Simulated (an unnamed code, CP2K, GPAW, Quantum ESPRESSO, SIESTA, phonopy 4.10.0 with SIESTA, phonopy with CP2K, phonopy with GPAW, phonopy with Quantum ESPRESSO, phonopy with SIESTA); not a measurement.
# CO2 (P4_2/mnm): modes at Γ in several programs, part 2 of 4

Aim: the zone-centre modes of CO2 (P4_2/mnm) from the forces on displaced atoms, in more than one program.

Quantum ESPRESSO 7.5; DFT LDA, scalar-relativistic, plane waves, JTH PAW pseudopotentials (first level; the others are named where they enter).

So far, highest optical zone-centre mode (no LO-TO term) (cm⁻¹): step 5 (from forces to phonons, Quantum ESPRESSO LDA (own cell)) 2419.

### Step 6. The level's own cell, SIESTA LDA TZP

A level has its own equilibrium cell, which is sought here; levels that aren't relaxed below take the first one's cell. Strictly confined atomic orbitals (TZP) keep the basis small; forces then carry an error of the basis and a ripple from the real-space grid.

This step: DFT LDA, numerical atomic orbitals (TZP), PseudoDojo norm-conserving pseudopotentials converted to PSML (SIESTA 5.4.2).

The input, relax.py:

```python
import os
import numpy as np
from ase.io import read, write
from ase.units import Rydberg
from ase.calculators.siesta import Siesta
from ase.calculators.siesta.parameters import Species
from ase.constraints import FixSymmetry
from ase.optimize import BFGS
from ase.filters import FrechetCellFilter

def calculator(label):
    return Siesta(label='siesta', directory=label, command='mpirun -n 4 siesta < PREFIX.fdf > PREFIX.out', xc='PW92', basis_set='TZP',
                  energy_shift=0.005 * Rydberg, mesh_cutoff=800 * Rydberg, spin='non-polarized', pseudo_path=os.path.abspath('pseudo'), symlink_pseudos=True,
                  species=[Species(symbol=e, basis_set='TZP', pseudopotential=e + '.psml') for e in ['C', 'O']],
                  fdf_arguments={'kgrid.MonkhorstPack': ['6 0 0 0.0', '0 6 0 0.0', '0 0 6 0.0'], 'SCF.DM.Tolerance': 1e-6, 'MaxSCFIterations': 200, 'SCF.MustConverge': True,
                                 'ElectronicTemperature': '0.01 eV', 'SCF.Mixer.Weight': 0.2, 'SCF.Mixer.History': 8, 'Diag.ParallelOverK': True,
                                 'Grid.CellSampling': ['0.5 0.5 0.0', '0.5 0.0 0.5', '0.0 0.5 0.5']})

atoms = read('POSCAR')
atoms.set_constraint(FixSymmetry(atoms, symprec=1e-3))
atoms.calc = calculator('relax')
opt = BFGS(FrechetCellFilter(atoms), trajectory='relax.traj')
if not opt.run(fmax=0.002, steps=80):
    raise RuntimeError('relaxation not converged')
print('cell', atoms.cell.cellpar().round(4), 'volume per atom', round(atoms.get_volume() / len(atoms), 4))
```

The input, POSCAR:

```
C  O 
 1.0000000000000000
     4.0991708999999990    0.0000000000000000    0.0000000000000000
     0.0000000000000000    4.0991708999999990    0.0000000000000000
     0.0000000000000000    0.0000000000000000    4.3220020999999997
 C   O  
   2   4
Direct
  0.5000000000000000  0.5000000000000000  0.5000000000000000
  0.0000000000000000  0.0000000000000000  0.0000000000000000
  0.2997052000000000  0.7002948000000000  0.5000000000000000
  0.7002948000000000  0.2997052000000000  0.5000000000000000
  0.2002948000000000  0.2002948000000000  0.0000000000000000
  0.7997051999999999  0.7997051999999999  0.0000000000000000
```

On the command line:

```
$ python relax.py
```

Log:

```text
[clock times left out]
Step          Energy          fmax
BFGS:    0    -2121.257307        1.680356
BFGS:    1    -2121.283004        1.071420
BFGS:    2    -2121.306579        0.111850
BFGS:    3    -2121.307039        0.111417
BFGS:    4    -2121.308475        0.153923
BFGS:    5    -2121.311621        0.321251
BFGS:    6    -2121.317117        0.454942
BFGS:    7    -2121.322480        0.384830
BFGS:    8    -2121.325151        0.158555
BFGS:    9    -2121.325646        0.015552
BFGS:   10    -2121.325655        0.001572
cell [ 4.0272  4.0272  4.2086 90.     90.     90.    ] volume per atom 11.3761
```

Hardware: 4 MPI ranks of Arm Neoverse V1, shared host.

Relaxation path:

```
step  energy less that of the first step (eV)  largest force (eV/Å)  volume (Å³)
   1                                   0.0000                1.6804        72.62
   2                                  -0.0257                1.0700        72.79
   3                                  -0.0493                0.0470        72.68
   4                                  -0.0497                0.0228        72.62
   5                                  -0.0512                0.1540        72.38
   6                                  -0.0543                0.3223        71.72
   7                                  -0.0598                0.4591        70.36
   8                                  -0.0652                0.3908        68.81
   9                                  -0.0678                0.1615        68.14
  10                                  -0.0683                0.0158        68.19
  11                                  -0.0683                0.0006        68.26
```

```
conventional cell, symmetrised  before  after  change
                         a (Å)   4.099  4.027  -1.8 %
                         b (Å)   4.099  4.027  -1.8 %
                         c (Å)   4.322  4.209  -2.6 %
              volume (Å³/atom)   12.10  11.38  -6.0 %
```

The atoms that moved most (Å, as changes of fractional coordinates times the final cell):

```
atom      dx      dy     dz  length
  O4   0.024  -0.024  0.000   0.035
  O3  -0.024   0.024  0.000   0.035
  O6  -0.024  -0.024  0.000   0.035
  O5   0.024   0.024  0.000   0.035
```

Final coordinates:

```xyz
6
Lattice="4.0272 0.0000 0.0000 0.0000 4.0272 0.0000 0.0000 0.0000 4.2086" Properties=species:S:1:pos:R:3 pbc="T T T"
C     2.0136    2.0136    2.1043
C     0.0000    0.0000    0.0000
O     1.1825    2.8447    2.1043
O     2.8447    1.1825    2.1043
O     0.8311    0.8311    0.0000
O     3.1961    3.1961    0.0000
```

Numbers from this step:

* volume per atom: 11.38 Å³

Its volume is 6.0 % below that of the first level, more than one functional should allow: the basis or the potentials of one of the two are at fault.

### Step 7. Forces on displaced atoms, SIESTA LDA TZP (own cell)

The input, forces.py:

```python
import os
import numpy as np
from ase.io import read, write
from ase.units import Rydberg
from ase.calculators.siesta import Siesta
from ase.calculators.siesta.parameters import Species
from glob import glob

def calculator(label):
    return Siesta(label='siesta', directory=label, command='mpirun -n 4 siesta < PREFIX.fdf > PREFIX.out', xc='PW92', basis_set='TZP',
                  energy_shift=0.005 * Rydberg, mesh_cutoff=800 * Rydberg, spin='non-polarized', pseudo_path=os.path.abspath('pseudo'), symlink_pseudos=True,
                  species=[Species(symbol=e, basis_set='TZP', pseudopotential=e + '.psml') for e in ['C', 'O']],
                  fdf_arguments={'kgrid.MonkhorstPack': ['6 0 0 0.0', '0 6 0 0.0', '0 0 6 0.0'], 'SCF.DM.Tolerance': 1e-6, 'MaxSCFIterations': 200, 'SCF.MustConverge': True,
                                 'ElectronicTemperature': '0.01 eV', 'SCF.Mixer.Weight': 0.2, 'SCF.Mixer.History': 8, 'Diag.ParallelOverK': True,
                                 'Grid.CellSampling': ['0.5 0.5 0.0', '0.5 0.0 0.5', '0.0 0.5 0.5']})

forces = []
for name in sorted(glob('POSCAR-*')):
    atoms = read(name, format='vasp')
    atoms.calc = calculator(name.replace('POSCAR', 'disp'))
    forces.append(atoms.get_forces())
    print(name, 'energy', round(atoms.get_potential_energy(), 6), 'eV  largest force', round(float(abs(forces[-1]).max()), 5), 'eV/A', flush=True)
np.save('forces.npy', np.array(forces))
```

The input, POSCAR:

```
C  O 
 1.0000000000000000
     4.0272119999999996    0.0000000000000000    0.0000000000000000
     0.0000000000000000    4.0272119999999996    0.0000000000000000
     0.0000000000000000    0.0000000000000000    4.2085948000000002
 C   O  
   2   4
Direct
  0.5000000000000000  0.5000000000000000  0.5000000000000000
  0.0000000000000000  0.0000000000000000  0.0000000000000000
  0.2936255000000000  0.7063745000000000  0.5000000000000000
  0.7063745000000000  0.2936255000000000  0.5000000000000000
  0.2063745000000000  0.2063745000000000  0.0000000000000000
  0.7936255000000000  0.7936255000000000  0.0000000000000000
```

The input, displace.py:

```python
import phonopy
from phonopy.interface.calculator import read_crystal_structure, write_supercells_with_displacements

cell, info = read_crystal_structure('POSCAR', interface_mode='vasp')
ph = phonopy.Phonopy(cell, supercell_matrix=[1, 1, 1], primitive_matrix='P')
ph.generate_displacements(distance=0.03)
write_supercells_with_displacements('vasp', ph.supercell, ph.supercells_with_displacements)
ph.save('phonopy_disp.yaml')
print(len(ph.supercells_with_displacements), 'displaced supercells of', len(ph.supercell), 'atoms')
```

On the command line:

```
$ python displace.py
$ python forces.py
```

Log:

```text
POSCAR-001 energy -2121.301788 eV  largest force 2.04889 eV/A
POSCAR-002 energy -2121.313591 eV  largest force 1.09355 eV/A
POSCAR-003 energy -2121.313561 eV  largest force 1.04567 eV/A
```

Numbers from this step:

* net force left over, by displaced cell: 1.20e-4, 1.20e-4, 1.50e-4 eV/Å

The largest force components lie between 1.0 and 2.0 eV/Å.

### Step 8. From forces to phonons, SIESTA LDA TZP (own cell)

The input, phonons.py:

```python
import numpy as np
import phonopy

ph = phonopy.load('phonopy_disp.yaml', produce_fc=False, is_nac=False)
f = np.load('forces.npy')
ph.forces = f - f.mean(axis=1, keepdims=True)
ph.produce_force_constants()
ph.symmetrize_force_constants()
ph.run_qpoints([[0, 0, 0]])
print('THz', np.round(ph.qpoints.frequencies[0], 3))
ph.set_irreps([0, 0, 0], degeneracy_tolerance=0.05)
ph.show_irreps()
```

On the command line:

```
$ python phonons.py
```

Log:

```text
THz [-0.    -0.    -0.     4.229  4.418  4.418  4.737  4.737  6.055  6.426
 17.206 17.701 17.701 17.973 40.237 40.346 72.01  72.01 ]

-------------------------------
  Irreducible representations
-------------------------------
q-point: [0. 0. 0.]
Point group: 4/mmm
Point group at q-point: 4/mmm

Original rotation matrices:

     1         2         3         4         5         6
 --------  --------  --------  --------  --------  --------
  1  0  0  -1  0  0   0 -1  0   0  1  0  -1  0  0   1  0  0
  0  1  0   0 -1  0   1  0  0  -1  0  0   0 -1  0   0  1  0
  0  0  1   0  0 -1   0  0  1   0  0 -1   0  0  1   0  0 -1

     7         8         9        10        11        12
 --------  --------  --------  --------  --------  --------
  0  1  0   0 -1  0   1  0  0  -1  0  0   0 -1  0   0  1  0
 -1  0  0   1  0  0   0 -1  0   0  1  0  -1  0  0   1  0  0
  0  0  1   0  0 -1   0  0 -1   0  0  1   0  0 -1   0  0  1

    13        14        15        16
 --------  --------  --------  --------
 -1  0  0   1  0  0   0  1  0   0 -1  0
  0  1  0   0 -1  0   1  0  0  -1  0  0
  0  0 -1   0  0  1   0  0 -1   0  0  1

Transformation matrix:

 1.000  0.000  0.000
 0.000  1.000  0.000
 0.000  0.000  1.000

Rotation matrices after transformation matrix:

     E         i        C4        S4        C2        sgh
 --------  --------  --------  --------  --------  --------
  1  0  0  -1  0  0   0 -1  0   0  1  0  -1  0  0   1  0  0
  0  1  0   0 -1  0   1  0  0  -1  0  0   0 -1  0   0  1  0
  0  0  1   0  0 -1   0  0  1   0  0 -1   0  0  1   0  0 -1

    C4        S4        C2'       sgv      C2''       sgd
 --------  --------  --------  --------  --------  --------
  0  1  0   0 -1  0   1  0  0  -1  0  0   0 -1  0   0  1  0
 -1  0  0   1  0  0   0 -1  0   0  1  0  -1  0  0   1  0  0
  0  0  1   0  0 -1   0  0 -1   0  0  1   0  0 -1   0  0  1

    C2'       sgv      C2''       sgd
 --------  --------  --------  --------
 -1  0  0   1  0  0   0  1  0   0 -1  0
  0  1  0   0 -1  0   1  0  0  -1  0  0
  0  0 -1   0  0  1   0  0 -1   0  0  1

Character table:

  1 (  -0.000): Not found. Try adjusting tolerance value in IRREPS.
    ( 3,   0.0) ( 3, 180.0) ( 1,   0.0) ( 1, 180.0) ( 1, 180.0) ( 1,   0.0)
    ( 1,   0.0) ( 1, 180.0) ( 1, 180.0) ( 1,   0.0) ( 1, 180.0) ( 1,   0.0)
    ( 1, 180.0) ( 1,   0.0) ( 1, 180.0) ( 1,   0.0)

  4 (   4.229): B1g
    ( 1,   0.0) ( 1,   0.0) ( 1, 180.0) ( 1, 180.0) ( 1,   0.0) ( 1,   0.0)
    ( 1, 180.0) ( 1, 180.0) ( 1,   0.0) ( 1,   0.0) ( 1, 180.0) ( 1, 180.0)
    ( 1,   0.0) ( 1,   0.0) ( 1, 180.0) ( 1, 180.0)

  5 (   4.418): Eu
    ( 2,   0.0) ( 2, 180.0) ( 0,   0.0) ( 0,   0.0) ( 2, 180.0) ( 2,   0.0)
    ( 0,   0.0) ( 0,   0.0) ( 0,   0.0) ( 0,   0.0) ( 0,   0.0) ( 0,   0.0)
    ( 0,   0.0) ( 0,   0.0) ( 0,   0.0) ( 0,   0.0)

  7 (   4.737): Eg
    ( 2,   0.0) ( 2,   0.0) ( 0,   0.0) ( 0,   0.0) ( 2, 180.0) ( 2, 180.0)
    ( 0,   0.0) ( 0,   0.0) ( 0,   0.0) ( 0,   0.0) ( 0,   0.0) ( 0,   0.0)
    ( 0,   0.0) ( 0,   0.0) ( 0,   0.0) ( 0,   0.0)

  9 (   6.055): B1u
    ( 1,   0.0) ( 1, 180.0) ( 1, 180.0) ( 1,   0.0) ( 1,   0.0) ( 1, 180.0)
    ( 1, 180.0) ( 1,   0.0) ( 1,   0.0) ( 1, 180.0) ( 1, 180.0) ( 1,   0.0)
    ( 1,   0.0) ( 1, 180.0) ( 1, 180.0) ( 1,   0.0)

 10 (   6.426): A2g
    ( 1,   0.0) ( 1,   0.0) ( 1,   0.0) ( 1,   0.0) ( 1,   0.0) ( 1,   0.0)
    ( 1,   0.0) ( 1,   0.0) ( 1, 180.0) ( 1, 180.0) ( 1, 180.0) ( 1, 180.0)
    ( 1, 180.0) ( 1, 180.0) ( 1, 180.0) ( 1, 180.0)

 11 (  17.206): B1u
    ( 1,   0.0) ( 1, 180.0) ( 1, 180.0) ( 1,   0.0) ( 1,   0.0) ( 1, 180.0)
    ( 1, 180.0) ( 1,   0.0) ( 1,   0.0) ( 1, 180.0) ( 1, 180.0) ( 1,   0.0)
    ( 1,   0.0) ( 1, 180.0) ( 1, 180.0) ( 1,   0.0)

 12 (  17.701): Eu
    ( 2,   0.0) ( 2, 180.0) ( 0,   0.0) ( 0,   0.0) ( 2, 180.0) ( 2,   0.0)
    ( 0,   0.0) ( 0,   0.0) ( 0,   0.0) ( 0,   0.0) ( 0,   0.0) ( 0,   0.0)
    ( 0,   0.0) ( 0,   0.0) ( 0,   0.0) ( 0,   0.0)

 14 (  17.973): A2u
    ( 1,   0.0) ( 1, 180.0) ( 1,   0.0) ( 1, 180.0) ( 1,   0.0) ( 1, 180.0)
    ( 1,   0.0) ( 1, 180.0) ( 1, 180.0) ( 1,   0.0) ( 1, 180.0) ( 1,   0.0)
    ( 1, 180.0) ( 1,   0.0) ( 1, 180.0) ( 1,   0.0)

 15 (  40.237): A1g
    ( 1,   0.0) ( 1,   0.0) ( 1,   0.0) ( 1,   0.0) ( 1,   0.0) ( 1,   0.0)
    ( 1,   0.0) ( 1,   0.0) ( 1,   0.0) ( 1,   0.0) ( 1,   0.0) ( 1,   0.0)
    ( 1,   0.0) ( 1,   0.0) ( 1,   0.0) ( 1,   0.0)

 16 (  40.346): B2g
    ( 1,   0.0) ( 1,   0.0) ( 1, 180.0) ( 1, 180.0) ( 1,   0.0) ( 1,   0.0)
    ( 1, 180.0) ( 1, 180.0) ( 1, 180.0) ( 1, 180.0) ( 1,   0.0) ( 1,   0.0)
    ( 1, 180.0) ( 1, 180.0) ( 1,   0.0) ( 1,   0.0)

 17 (  72.010): Eu
    ( 2,   0.0) ( 2, 180.0) ( 0,   0.0) ( 0,   0.0) ( 2, 180.0) ( 2,   0.0)
    ( 0,   0.0) ( 0,   0.0) ( 0,   0.0) ( 0,   0.0) ( 0,   0.0) ( 0,   0.0)
    ( 0,   0.0) ( 0,   0.0) ( 0,   0.0) ( 0,   0.0)
```

Numbers from this step:

```
highest optical zone-centre mode (no LO-TO term) : 2402 cm⁻¹
lowest optical zone-centre mode                  : 141.1 cm⁻¹
```

No LO-TO term; unit eigenvectors of the mass-weighted matrix. Modes at Γ, with each element's share of the kinetic energy:

```
mode  frequency (cm⁻¹)  C %  O %
   1               0.0   27   73
   2               0.0   27   73
   3               0.0   27   73
   4             141.1    0  100
   5             147.4   27   73
   6             147.4   27   73
   7             158.0    0  100
   8             158.0    0  100
   9             202.0   32   68
  10             214.3    0  100
  11             573.9   68   32
  12             590.4   73   27
  13             590.4   73   27
  14             599.5   73   27
  15            1342.2    0  100
  16            1345.8    0  100
  17            2402.0   73   27
  18            2402.0   73   27
```

The highest optical mode goes from 2419 cm⁻¹ in the first level to 2402 cm⁻¹, in a cell 6.0 % smaller.

### Step 9. Side by side: Quantum ESPRESSO LDA JTH PAW 50 (own cell) and SIESTA LDA TZP (own cell)

Modes are matched by rank at each shared wavevector, so modes of unlike symmetry can be paired where their order differs.

Numbers from this step:

```
root-mean-square difference : 23.79 cm⁻¹
largest difference          : 39.55 cm⁻¹
```

The 12 of 15 modes that differ most. Frequencies side by side:

```
q (reciprocal lattice)  mode  Quantum ESPRESSO LDA JTH PAW 50 (own cell) (cm⁻¹)  SIESTA LDA TZP (own cell) (cm⁻¹)
                 0 0 0     5                                              127.7                             147.4
                 0 0 0     6                                              128.6                             147.4
                 0 0 0     7                                              138.5                               158
                 0 0 0     8                                              138.5                               158
                 0 0 0     9                                              162.9                               202
                 0 0 0    10                                              193.5                             214.3
                 0 0 0    11                                              613.5                             573.9
                 0 0 0    12                                              615.5                             590.4
                 0 0 0    13                                              615.5                             590.4
                 0 0 0    14                                              626.9                             599.5
                 0 0 0    15                                               1361                              1342
                 0 0 0    16                                               1364                              1346
```

The largest difference on the solved modes is 39.5 cm⁻¹, 1.6 % of the first level's highest frequency, between 613 and 574 cm⁻¹ as paired by rank.

### Step 10. Atoms to rest in the given cell, GPAW LDA dzp

The cell is kept, and the atoms are brought to rest at this level, so that the force constants belong to its own geometry. Atomic orbitals (dzp) on a grid make a smaller and less complete basis than plane waves.

This step: DFT LDA, scalar-relativistic, numerical atomic orbitals (dzp), GPAW PAW setups (GPAW 26.7.0).

The input, relax.py:

```python
import os
import numpy as np
from ase.io import read, write
from gpaw import GPAW, FermiDirac
from ase.constraints import FixSymmetry
from ase.optimize import BFGS

def calculator(label):
    return GPAW(mode='lcao', basis='dzp', h=0.14, xc='LDA', kpts={'size': (6, 6, 6), 'gamma': True},
                occupations=FermiDirac(0.01), convergence={'density': 1e-7}, maxiter=200, txt=label + '.txt')

atoms = read('POSCAR')
atoms.set_constraint(FixSymmetry(atoms, symprec=1e-3))
atoms.calc = calculator('relax')
opt = BFGS(atoms, trajectory='relax.traj')
if not opt.run(fmax=0.002, steps=80):
    raise RuntimeError('relaxation not converged')
print('cell', atoms.cell.cellpar().round(4), 'volume per atom', round(atoms.get_volume() / len(atoms), 4))
```

The input, POSCAR:

```
C  O 
 1.0000000000000000
     4.0991708999999990    0.0000000000000000    0.0000000000000000
     0.0000000000000000    4.0991708999999990    0.0000000000000000
     0.0000000000000000    0.0000000000000000    4.3220020999999997
 C   O  
   2   4
Direct
  0.5000000000000000  0.5000000000000000  0.5000000000000000
  0.0000000000000000  0.0000000000000000  0.0000000000000000
  0.2997052000000000  0.7002948000000000  0.5000000000000000
  0.7002948000000000  0.2997052000000000  0.5000000000000000
  0.2002948000000000  0.2002948000000000  0.0000000000000000
  0.7997051999999999  0.7997051999999999  0.0000000000000000
```

On the command line:

```
$ mpirun -n 4 gpaw python relax.py
```

Log:

```text
[clock times left out]
Step          Energy          fmax
BFGS:    0      -47.770796        2.100939
BFGS:    1      -47.828934        1.055820
BFGS:    2      -47.851039        0.041660
BFGS:    3      -47.851073        0.000027
cell [ 4.0992  4.0992  4.322  90.     90.     90.    ] volume per atom 12.1039
cell [ 4.0992  4.0992  4.322  90.     90.     90.    ] volume per atom 12.1039
cell [ 4.0992  4.0992  4.322  90.     90.     90.    ] volume per atom 12.1039
cell [ 4.0992  4.0992  4.322  90.     90.     90.    ] volume per atom 12.1039
```

Hardware: 4 MPI ranks.

Relaxation path:

```
step  energy less that of the first step (eV)  largest force (eV/Å)
   1                                   0.0000                2.1009
   2                                  -0.0581                1.0558
   3                                  -0.0802                0.0417
   4                                  -0.0803                0.0000
```

The atoms that moved most (Å):

```
atom      dx      dy     dz  length
  O4   0.014  -0.014  0.000   0.020
  O3  -0.014   0.014  0.000   0.020
  O6  -0.014  -0.014  0.000   0.020
  O5   0.014   0.014  0.000   0.020
```

The relaxed structure:

```xyz
6
Lattice="4.0992 0.0000 0.0000 0.0000 4.0992 0.0000 0.0000 0.0000 4.3220" Properties=species:S:1:pos:R:3 pbc="T T T"
C     2.0496    2.0496    2.1610
C     0.0000    0.0000    0.0000
O     1.2147    2.8845    2.1610
O     2.8845    1.2147    2.1610
O     0.8349    0.8349    0.0000
O     3.2643    3.2643    0.0000
```

Worked out from the results:

```yaml
volume_per_atom: 12.10 Å³
```

The free energy falls by 13.4 meV an atom, and the optimiser's largest gradient ends at 2.7e-5 eV/Å.

[end of part 2 of 4]

[Host names and launcher messages were left out of these logs when they were recorded.]

[Logs are printed without paths, hosts, clocks, repeated set-up lines and the standing remarks that a program may print on its own settings, such as how far it seeks lower states.]

[Hosts, paths, dates, database ids (printed as entryN), source tags and the programs' standing remarks are cut or masked in the printed files.]
